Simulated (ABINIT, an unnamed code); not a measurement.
# P2Ru (Pnnm): G0W0 with ABINIT, start to end, part 2 of 3

Aim: the G0W0 gap of P2Ru (Pnnm) on LDA, step by step.

ABINIT 10.8.3; LDA and many-body steps on it, plane waves. Known limits of the many-body steps: not at the basis limit; no spin polarisation; d states lean on the start; no spin-orbit coupling; coarse k mesh.

So far. Step 2 (Ground state): The gap is indirect, with the least direct gap 0.49 eV higher.

## (3) Bands along the symmetry lines

Level of this step: DFT, LDA, plane waves, norm-conserving pseudopotentials (ABINIT).

Levels along a band path, at the cheap level, show where the edges lie and whether the meshes to come will hold them.

The input, run.abi:

```
acell 3*1.0 Angstrom
rprim 
  5.116900000000 0.000000000000 0.000000000000
  0.000000000000 5.891500000000 0.000000000000
  0.000000000000 0.000000000000 2.870900000000
ntypat 2
znucl 15 44
natom 6
typat 1 1 1 1 2 2
xred 
  0.161700000000 0.372700000000 0.000000000000
  0.838300000000 0.627300000000 0.000000000000
  0.661700000000 0.127300000000 0.500000000000
  0.338300000000 0.872700000000 0.500000000000
  0.000000000000 0.000000000000 0.000000000000
  0.500000000000 0.500000000000 0.500000000000
pp_dirpath "pseudos"
pseudos "P.upf, Ru.upf"
ecut 40
iscf -2
irdden 1
kptopt 0
nkpt 100
kpt 
  0.00000000 0.00000000 0.00000000
  0.06250000 0.00000000 0.00000000
  0.12500000 0.00000000 0.00000000
  0.18750000 0.00000000 0.00000000
  0.25000000 0.00000000 0.00000000
  0.31250000 0.00000000 0.00000000
  0.37500000 0.00000000 0.00000000
  0.43750000 0.00000000 0.00000000
  0.50000000 0.00000000 0.00000000
  0.50000000 0.06250000 0.00000000
  0.50000000 0.12500000 0.00000000
  0.50000000 0.18750000 0.00000000
  0.50000000 0.25000000 0.00000000
  0.50000000 0.31250000 0.00000000
  0.50000000 0.37500000 0.00000000
  0.50000000 0.43750000 0.00000000
  0.50000000 0.50000000 0.00000000
  0.43750000 0.50000000 0.00000000
  0.37500000 0.50000000 0.00000000
  0.31250000 0.50000000 0.00000000
  0.25000000 0.50000000 0.00000000
  0.18750000 0.50000000 0.00000000
  0.12500000 0.50000000 0.00000000
  0.06250000 0.50000000 0.00000000
  0.00000000 0.50000000 0.00000000
  0.00000000 0.43750000 0.00000000
  0.00000000 0.37500000 0.00000000
  0.00000000 0.31250000 0.00000000
  0.00000000 0.25000000 0.00000000
  0.00000000 0.18750000 0.00000000
  0.00000000 0.12500000 0.00000000
  0.00000000 0.06250000 0.00000000
  0.00000000 0.00000000 0.00000000
  0.00000000 0.00000000 0.06250000
  0.00000000 0.00000000 0.12500000
  0.00000000 0.00000000 0.18750000
  0.00000000 0.00000000 0.25000000
  0.00000000 0.00000000 0.31250000
  0.00000000 0.00000000 0.37500000
  0.00000000 0.00000000 0.43750000
  0.00000000 0.00000000 0.50000000
  0.06250000 0.00000000 0.50000000
  0.12500000 0.00000000 0.50000000
  0.18750000 0.00000000 0.50000000
  0.25000000 0.00000000 0.50000000
  0.31250000 0.00000000 0.50000000
  0.37500000 0.00000000 0.50000000
  0.43750000 0.00000000 0.50000000
  0.50000000 0.00000000 0.50000000
  0.50000000 0.06250000 0.50000000
  0.50000000 0.12500000 0.50000000
  0.50000000 0.18750000 0.50000000
  0.50000000 0.25000000 0.50000000
  0.50000000 0.31250000 0.50000000
  0.50000000 0.37500000 0.50000000
  0.50000000 0.43750000 0.50000000
  0.50000000 0.50000000 0.50000000
  0.43750000 0.50000000 0.50000000
  0.37500000 0.50000000 0.50000000
  0.31250000 0.50000000 0.50000000
  0.25000000 0.50000000 0.50000000
  0.18750000 0.50000000 0.50000000
  0.12500000 0.50000000 0.50000000
  0.06250000 0.50000000 0.50000000
  0.00000000 0.50000000 0.50000000
  0.00000000 0.43750000 0.50000000
  0.00000000 0.37500000 0.50000000
  0.00000000 0.31250000 0.50000000
  0.00000000 0.25000000 0.50000000
  0.00000000 0.18750000 0.50000000
  0.00000000 0.12500000 0.50000000
  0.00000000 0.06250000 0.50000000
  0.00000000 0.00000000 0.50000000
  0.50000000 0.00000000 0.00000000
  0.50000000 0.00000000 0.06250000
  0.50000000 0.00000000 0.12500000
  0.50000000 0.00000000 0.18750000
  0.50000000 0.00000000 0.25000000
  0.50000000 0.00000000 0.31250000
  0.50000000 0.00000000 0.37500000
  0.50000000 0.00000000 0.43750000
  0.50000000 0.00000000 0.50000000
  0.00000000 0.50000000 0.00000000
  0.00000000 0.50000000 0.06250000
  0.00000000 0.50000000 0.12500000
  0.00000000 0.50000000 0.18750000
  0.00000000 0.50000000 0.25000000
  0.00000000 0.50000000 0.31250000
  0.00000000 0.50000000 0.37500000
  0.00000000 0.50000000 0.43750000
  0.00000000 0.50000000 0.50000000
  0.50000000 0.50000000 0.00000000
  0.50000000 0.50000000 0.06250000
  0.50000000 0.50000000 0.12500000
  0.50000000 0.50000000 0.18750000
  0.50000000 0.50000000 0.25000000
  0.50000000 0.50000000 0.31250000
  0.50000000 0.50000000 0.37500000
  0.50000000 0.50000000 0.43750000
  0.50000000 0.50000000 0.50000000
istwfk *1
nband 33
nbdbuf 2
tolwfr 1e-08
nstep 40
prtwf 0
prtvol 0
indata_prefix "in"
outdata_prefix "out"
tmpdata_prefix "tmp"
```

Run with:

```
> OMP_NUM_THREADS=1 mpirun -n 16 abinit run.abi > log
```

Numbers of over 12 decimals in the logs are rounded to 6 here.

Output:

```text
.Version 10.8.3 of ABINIT. v10.8.2 released Aug 2026.

 Symmetries : space group Pn n m (# 58); Bravais oP (primitive ortho.)
[... echo of the input left out ...]
== DATASET  1 ==================================================================
-   mpi_nproc: 16, omp_nthreads: 1 (-1 if OMP is not activated)

--- !DatasetInfo
iteration_state: {dtset: 1, }
dimensions: {natom: 6, nkpt: 100, mband: 33, nsppol: 1, nspinor: 1, nspden: 1, mpw: 7104, }
cutoff_energies: {ecut:  40.0, pawecutdg:  -1.0, }
electrons: {nelect:   5.20000000E+01, charge:   0.00000000E+00, occopt:   1.00000000E+00, tsmear:   1.00000000E-02, }

 Real(R)+Recip(G) space primitive vectors, cartesian coordinates (Bohr,Bohr^-1):
 R(1)=  9.6695396  0.0000000  0.0000000  G(1)=  0.1034175  0.0000000  0.0000000
 R(2)=  0.0000000 11.1333215  0.0000000  G(2)=  0.0000000  0.0898205  0.0000000
 R(3)=  0.0000000  0.0000000  5.4252147  G(3)=  0.0000000  0.0000000  0.1843245
 Unit cell volume ucvol=  5.8404657E+02 bohr^3
 Angles (23,13,12)=  9.00000000E+01  9.00000000E+01  9.00000000E+01 degrees

 getcut: wavevector=  0.0000  0.0000  0.0000  ngfft=  60  64  32
         ecut(hartree)=     40.000   => boxcut(ratio)=   2.01911

--- Pseudopotential description ------------------------------------------------
- P Generated using ONCVPSP code by D. R. Hamann
- 15.00000   5.00000  180309                  znucl, zion, pspdat
12 -1012 2 -1 1298                            pspcod,pspxc,lmax,lloc,mmax
     nproj     2     2     2
  pspatm : epsatm=    7.03163270
         --- l  ekb(1:nproj) -->
             0    6.795192    1.078292
             1    3.452929    0.907117
             2   -3.024864   -0.802189
 pspatm: atomic psp has been read  and splines computed

- Ru Generated using ONCVPSP code by D. R. Hamann
- 44.00000  16.00000  180309                  znucl, zion, pspdat
12 -1012 2 -1 1548                            pspcod,pspxc,lmax,lloc,mmax
     nproj     2     2     2
  pspatm : epsatm=   20.30498890
         --- l  ekb(1:nproj) -->
[...]
pspatm: atomic psp has been read  and splines computed

--------------------------------------------------------------------------------

================================================================================
 prteigrs : about to open file out_EIG
 Non-SCF case, kpt    1 (  0.00000  0.00000  0.00000), residuals and eigenvalues=
  6.60E-09  4.13E-09  2.48E-09  3.40E-09  2.85E-09  5.12E-09  7.50E-09  3.22E-09
  2.61E-09  2.43E-09  2.78E-09  6.89E-09  8.22E-09  4.23E-09  5.06E-09  3.76E-09
  4.66E-09  4.73E-09  5.26E-09  8.21E-09  7.79E-09  6.46E-09  7.73E-09  7.27E-09
[...]
1.32E-04
 -2.2666E+00 -2.2666E+00 -1.1726E+00 -1.1724E+00 -1.1667E+00 -1.1667E+00
 -1.1609E+00 -1.1607E+00 -1.2940E-01 -5.9826E-02  2.9189E-02  5.0547E-02
  1.4242E-01  1.8296E-01  2.0205E-01  2.3405E-01  2.4857E-01  2.7797E-01
[...]
Non-SCF case, kpt  100 (  0.50000  0.50000  0.50000), residuals and eigenvalues=
[...]
2.5479E-01  2.5479E-01  3.1196E-01  3.1196E-01  3.2962E-01  3.2962E-01
  3.7525E-01  3.7525E-01  4.4271E-01  4.4271E-01  4.8544E-01  4.8544E-01
[...]
--- !ResultsGS
iteration_state: {dtset: 1, }
comment   : Summary of ground state results
lattice_vectors:
- [  9.6695396,   0.0000000,   0.0000000, ]
- [  0.0000000,  11.1333215,   0.0000000, ]
- [  0.0000000,   0.0000000,   5.4252147, ]
lattice_lengths: [   9.66954,   11.13332,    5.42521, ]
lattice_angles: [ 90.000,  90.000,  90.000, ] # degrees, (23, 13, 12)
lattice_volume:   5.8404657E+02
convergence: {deltae:  0.000E+00, res2:  0.000E+00, residm:  9.994E-09, diffor:  0.000E+00, }
etotal    :  -2.30240531E+02
entropy   :   0.00000000E+00
fermie    :   3.85960023E-01
cartesian_stress_tensor: null
pressure_GPa: null
xred      :
- [  1.6170E-01,   3.7270E-01,   0.0000E+00,  P]
- [  8.3830E-01,   6.2730E-01,   0.0000E+00,  P]
- [  6.6170E-01,   1.2730E-01,   5.0000E-01,  P]
- [  3.3830E-01,   8.7270E-01,   5.0000E-01,  P]
- [  0.0000E+00,   0.0000E+00,   0.0000E+00, Ru]
- [  5.0000E-01,   5.0000E-01,   5.0000E-01, Ru]
cartesian_forces: null
force_length_stats: {min: null, max: null, mean: null, }

 Integrated electronic density in atomic spheres:
 ------------------------------------------------
 Atom  Sphere_radius  Integrated_density
[...]
================================================================================

 ----iterations are completed or convergence reached----

 Mean square residual over all n,k,spin=   53.743E-10; max=  99.937E-10
 reduced coordinates (array xred) for    6 atoms
[...]
0.000000000000      0.000000000000      0.000000000000
       0.500000000000      0.500000000000      0.500000000000

 cartesian coordinates (angstrom) at end:
    1      0.827403     2.195762     0.000000
    2      4.289497     3.695738     0.000000
    3      3.385853     0.749988     1.435450
    4      1.731047     5.141512     1.435450
    5      0.000000     0.000000     0.000000
    6      2.558450     2.945750     1.435450
 length scales=  1.889726125908  1.889726125908  1.889726125908 bohr
              =  1.000000000000  1.000000000000  1.000000000000 angstroms
 prteigrs : about to open file out_EIG
 Eigenvalues (hartree) for nkpt= 100  k points:
 kpt#   1, nband= 33, wtk=  1.00000, kpt=  0.0000  0.0000  0.0000 (reduced coord)
[...]
kpt#   2, nband= 33, wtk=  1.00000, kpt=  0.0625  0.0000  0.0000 (reduced coord)
[...]
kpt#   3, nband= 33, wtk=  1.00000, kpt=  0.1250  0.0000  0.0000 (reduced coord)
[...]
kpt#  99, nband= 33, wtk=  1.00000, kpt=  0.5000  0.5000  0.4375 (reduced coord)
[...]
0.57530
 kpt# 100, nband= 33, wtk=  1.00000, kpt=  0.5000  0.5000  0.5000 (reduced coord)
[...]
0.23497    0.23497    0.25479    0.25479    0.31196    0.31196    0.32962    0.32962
   0.37525    0.37525    0.44271    0.44271    0.48544    0.48544    0.56193    0.56262
   0.58082

== END DATASET(S) ==============================================================
================================================================================

 -outvars: echo values of variables after computation  --------
            nband          33
             nkpt         100
          spgroup          58
 [... the other variables as echoed above ...]

 Calculation completed.
```

Numbers from this step:

```
gap                        : 0.4607 eV
k of the valence top       : 0, 0.5, 0.5
k of the conduction bottom : 0, 0, 0.25
least direct gap           : 1.239 eV
```

The gap is 0.461 eV, as in the run before at this level.

The electronic bands at the labelled points (eV, zero at the top of the highest filled band):

| point | band 23 | band 24 | band 25 | band 26 | band 27 | band 28 | band 29 | band 30 |
| --- | --- | --- | --- | --- | --- | --- | --- | --- |
| Γ | -1.21 | -0.83 | -0.53 | -0.27 | 1.57 | 3.08 | 3.45 | 3.96 |
| halfway | -1.00 | -0.87 | -0.59 | -0.35 | 2.28 | 3.11 | 3.62 | 4.32 |
| X | -1.05 | -1.05 | -0.51 | -0.51 | 3.81 | 3.81 | 3.86 | 3.86 |
| halfway | -1.04 | -1.04 | -0.45 | -0.45 | 3.24 | 3.24 | 3.96 | 3.96 |
| S | -0.50 | -0.50 | -0.40 | -0.40 | 2.62 | 2.62 | 4.11 | 4.11 |
| halfway | -0.98 | -0.98 | -0.49 | -0.49 | 2.92 | 2.92 | 3.20 | 3.20 |
| Y | -0.62 | -0.62 | -0.62 | -0.62 | 2.77 | 2.77 | 3.07 | 3.07 |
| halfway | -1.13 | -0.82 | -0.59 | -0.44 | 2.00 | 3.10 | 3.24 | 3.58 |
| Γ | -1.21 | -0.83 | -0.53 | -0.27 | 1.57 | 3.08 | 3.45 | 3.96 |
| halfway | -1.37 | -1.31 | -1.06 | -0.88 | 0.46 | 0.80 | 3.12 | 3.19 |
| Z | -1.08 | -1.08 | -0.90 | -0.90 | 1.16 | 1.16 | 3.03 | 3.03 |
| halfway | -1.66 | -1.66 | -1.11 | -1.11 | 1.68 | 1.68 | 3.06 | 3.06 |
| U | -2.07 | -2.07 | -1.24 | -1.24 | 2.04 | 2.04 | 3.32 | 3.32 |
| halfway | -1.58 | -1.58 | -0.72 | -0.72 | 1.84 | 1.84 | 2.93 | 2.93 |
| R | -1.53 | -1.53 | -0.29 | -0.29 | 1.54 | 1.54 | 2.71 | 2.71 |
| halfway | -1.56 | -1.56 | -0.53 | -0.53 | 1.43 | 1.43 | 2.66 | 2.66 |
| T | -1.95 | -1.95 | 0.00 | 0.00 | 1.34 | 1.34 | 1.92 | 1.92 |
| halfway | -1.35 | -1.35 | -1.04 | -1.04 | 1.26 | 1.26 | 2.63 | 2.63 |
| Z | -1.08 | -1.08 | -0.90 | -0.90 | 1.16 | 1.16 | 3.03 | 3.03 |
| jump to X | -1.05 | -1.05 | -0.51 | -0.51 | 3.81 | 3.81 | 3.86 | 3.86 |
| halfway | -1.54 | -1.54 | -1.21 | -1.21 | 1.86 | 1.86 | 2.91 | 2.91 |
| U | -2.07 | -2.07 | -1.24 | -1.24 | 2.04 | 2.04 | 3.32 | 3.32 |
| jump to Y | -0.62 | -0.62 | -0.62 | -0.62 | 2.77 | 2.77 | 3.07 | 3.07 |
| halfway | -1.47 | -1.47 | -0.25 | -0.25 | 1.11 | 1.11 | 3.36 | 3.36 |
| T | -1.95 | -1.95 | 0.00 | 0.00 | 1.34 | 1.34 | 1.92 | 1.92 |
| jump to S | -0.50 | -0.50 | -0.40 | -0.40 | 2.62 | 2.62 | 4.11 | 4.11 |

## (4) Empty states on the mesh, 4×2×4 mesh, 447 bands

The sums over transitions need many empty states on a uniform mesh; this step solves for them.

The input, run.abi:

```
acell 3*1.0 Angstrom
rprim 
  5.116900000000 0.000000000000 0.000000000000
  0.000000000000 5.891500000000 0.000000000000
  0.000000000000 0.000000000000 2.870900000000
ntypat 2
znucl 15 44
natom 6
typat 1 1 1 1 2 2
xred 
  0.161700000000 0.372700000000 0.000000000000
  0.838300000000 0.627300000000 0.000000000000
  0.661700000000 0.127300000000 0.500000000000
  0.338300000000 0.872700000000 0.500000000000
  0.000000000000 0.000000000000 0.000000000000
  0.500000000000 0.500000000000 0.500000000000
pp_dirpath "pseudos"
pseudos "P.upf, Ru.upf"
ecut 40
ngkpt 4 2 4
nshiftk 1
shiftk 0 0 0
kptopt 1
chksymbreak 0
iscf -2
irdden 1
istwfk *1
nband 447
nbdbuf 40
tolwfr 1e-09
nstep 60
prtvol 0
indata_prefix "in"
outdata_prefix "out"
tmpdata_prefix "tmp"
```

Output:

```text
.Version 10.8.3 of ABINIT. v10.8.2 released Aug 2026.

 Symmetries : space group Pn n m (# 58); Bravais oP (primitive ortho.)
[... echo of the input left out ...]
== DATASET  1 ==================================================================
-   mpi_nproc: 16, omp_nthreads: 1 (-1 if OMP is not activated)
-    --> not optimal distribution: autoparal keyword recommended in input file <--

--- !DatasetInfo
iteration_state: {dtset: 1, }
dimensions: {natom: 6, nkpt: 18, mband: 447, nsppol: 1, nspinor: 1, nspden: 1, mpw: 7104, }
cutoff_energies: {ecut:  40.0, pawecutdg:  -1.0, }
electrons: {nelect:   5.20000000E+01, charge:   0.00000000E+00, occopt:   1.00000000E+00, tsmear:   1.00000000E-02, }

 Real(R)+Recip(G) space primitive vectors, cartesian coordinates (Bohr,Bohr^-1):
 R(1)=  9.6695396  0.0000000  0.0000000  G(1)=  0.1034175  0.0000000  0.0000000
 R(2)=  0.0000000 11.1333215  0.0000000  G(2)=  0.0000000  0.0898205  0.0000000
 R(3)=  0.0000000  0.0000000  5.4252147  G(3)=  0.0000000  0.0000000  0.1843245
 Unit cell volume ucvol=  5.8404657E+02 bohr^3
 Angles (23,13,12)=  9.00000000E+01  9.00000000E+01  9.00000000E+01 degrees

 getcut: wavevector=  0.0000  0.0000  0.0000  ngfft=  60  64  32
         ecut(hartree)=     40.000   => boxcut(ratio)=   2.01911

--- Pseudopotential description ------------------------------------------------
- P Generated using ONCVPSP code by D. R. Hamann
- 15.00000   5.00000  180309                  znucl, zion, pspdat
12 -1012 2 -1 1298                            pspcod,pspxc,lmax,lloc,mmax
     nproj     2     2     2
  pspatm : epsatm=    7.03163270
         --- l  ekb(1:nproj) -->
             0    6.795192    1.078292
             1    3.452929    0.907117
             2   -3.024864   -0.802189
 pspatm: atomic psp has been read  and splines computed

- Ru Generated using ONCVPSP code by D. R. Hamann
- 44.00000  16.00000  180309                  znucl, zion, pspdat
12 -1012 2 -1 1548                            pspcod,pspxc,lmax,lloc,mmax
     nproj     2     2     2
  pspatm : epsatm=   20.30498890
         --- l  ekb(1:nproj) -->
[...]
pspatm: atomic psp has been read  and splines computed

--------------------------------------------------------------------------------

================================================================================
 prteigrs : about to open file out_EIG
 Non-SCF case, kpt    1 (  0.00000  0.00000  0.00000), residuals and eigenvalues=
  5.83E-11  6.63E-11  4.63E-10  7.62E-10  5.68E-10  3.68E-10  6.38E-10  6.00E-10
  4.50E-11  5.05E-11  4.28E-11  7.99E-11  1.38E-10  9.77E-11  9.20E-11  4.83E-11
  8.49E-11  5.31E-11  1.42E-10  1.28E-10  1.49E-10  1.67E-10  1.77E-10  1.43E-10
[...]
4.75E-05  1.43E-04  3.17E-04  2.07E-04  6.24E-04  3.29E-04  3.95E-03
 -2.2666E+00 -2.2666E+00 -1.1726E+00 -1.1724E+00 -1.1667E+00 -1.1667E+00
 -1.1609E+00 -1.1607E+00 -1.2940E-01 -5.9826E-02  2.9189E-02  5.0547E-02
  1.4242E-01  1.8296E-01  2.0205E-01  2.3405E-01  2.4857E-01  2.7797E-01
[...]
5.8406E+00  5.8453E+00  5.8572E+00  5.8676E+00  5.8787E+00  5.8833E+00
  5.8842E+00  5.8866E+00  5.8902E+00  5.9227E+00  5.9242E+00  5.9263E+00
[...]
prteigrs : prtvol=0 or 1, do not print more k-points.

--- !ResultsGS
iteration_state: {dtset: 1, }
comment   : Summary of ground state results
lattice_vectors:
- [  9.6695396,   0.0000000,   0.0000000, ]
- [  0.0000000,  11.1333215,   0.0000000, ]
- [  0.0000000,   0.0000000,   5.4252147, ]
lattice_lengths: [   9.66954,   11.13332,    5.42521, ]
lattice_angles: [ 90.000,  90.000,  90.000, ] # degrees, (23, 13, 12)
lattice_volume:   5.8404657E+02
convergence: {deltae:  0.000E+00, res2:  0.000E+00, residm:  9.968E-10, diffor:  0.000E+00, }
etotal    :  -2.30240531E+02
entropy   :   0.00000000E+00
fermie    :   3.85960023E-01
cartesian_stress_tensor: null
pressure_GPa: null
xred      :
- [  1.6170E-01,   3.7270E-01,   0.0000E+00,  P]
- [  8.3830E-01,   6.2730E-01,   0.0000E+00,  P]
- [  6.6170E-01,   1.2730E-01,   5.0000E-01,  P]
- [  3.3830E-01,   8.7270E-01,   5.0000E-01,  P]
- [  0.0000E+00,   0.0000E+00,   0.0000E+00, Ru]
- [  5.0000E-01,   5.0000E-01,   5.0000E-01, Ru]
cartesian_forces: null
force_length_stats: {min: null, max: null, mean: null, }

 Integrated electronic density in atomic spheres:
 ------------------------------------------------
 Atom  Sphere_radius  Integrated_density
[...]
================================================================================

 ----iterations are completed or convergence reached----

 Mean square residual over all n,k,spin=   32.151E-11; max=  99.682E-11
 reduced coordinates (array xred) for    6 atoms
[...]
0.000000000000      0.000000000000      0.000000000000
       0.500000000000      0.500000000000      0.500000000000

 cartesian coordinates (angstrom) at end:
    1      0.827403     2.195762     0.000000
    2      4.289497     3.695738     0.000000
    3      3.385853     0.749988     1.435450
    4      1.731047     5.141512     1.435450
    5      0.000000     0.000000     0.000000
    6      2.558450     2.945750     1.435450
 length scales=  1.889726125908  1.889726125908  1.889726125908 bohr
              =  1.000000000000  1.000000000000  1.000000000000 angstroms
 prteigrs : about to open file out_EIG
 Eigenvalues (hartree) for nkpt=  18  k points:
 kpt#   1, nband=447, wtk=  0.03125, kpt=  0.0000  0.0000  0.0000 (reduced coord)
[...]
5.79848    5.80156    5.80304    5.80482    5.82078    5.82485    5.83085    5.83151
   5.84063    5.84535    5.85720    5.86755    5.87869    5.88330    5.88421    5.88658
   5.89022    5.92273    5.92417    5.92632    5.92934    5.94131    5.97159
 prteigrs : prtvol=0 or 1, do not print more k-points.

== END DATASET(S) ==============================================================
================================================================================

 -outvars: echo values of variables after computation  --------
            nband         447
             nkpt          18
          spgroup          58
 [... the other variables as echoed above ...]

 Calculation completed.
```

This step gave:

* gap: 0.4607 eV
* k of the valence top: 0, 0.5, 0.5
* k of the conduction bottom: 0, 0, 0.25
* least direct gap: 1.336 eV
* k points computed: 18
* lowest point of the top converged band, above the valence top: 138.2085 eV

On this mesh the gap is 0.461 eV.

(Part 2 of 3 ends here.)

[Paths, hosts, dates, memory and timing lines, banners, echoed tables and standing remarks are left out of the program output.]

[Logs are printed without paths, hosts, clocks, repeated set-up lines and the standing remarks that a program may print on its own settings, such as how far it seeks lower states.]

[Runs of the session that timed out or met a known fault of the program may be left out.]

[Hosts, paths, dates, database ids (printed as entryN), source tags and the programs' standing remarks are cut or masked in the printed files.]

[G0W0 gaps are taken among the corrected bands and points alone; a level outside them can change the order at an edge.]

[Where the unnamed code stands beside ABINIT at settings called matched, ABINIT's density can come from a denser mesh and the files from another edition; pairs whose starting gaps differed by over 0.03 eV were left out, so agreement reads better than it is.]
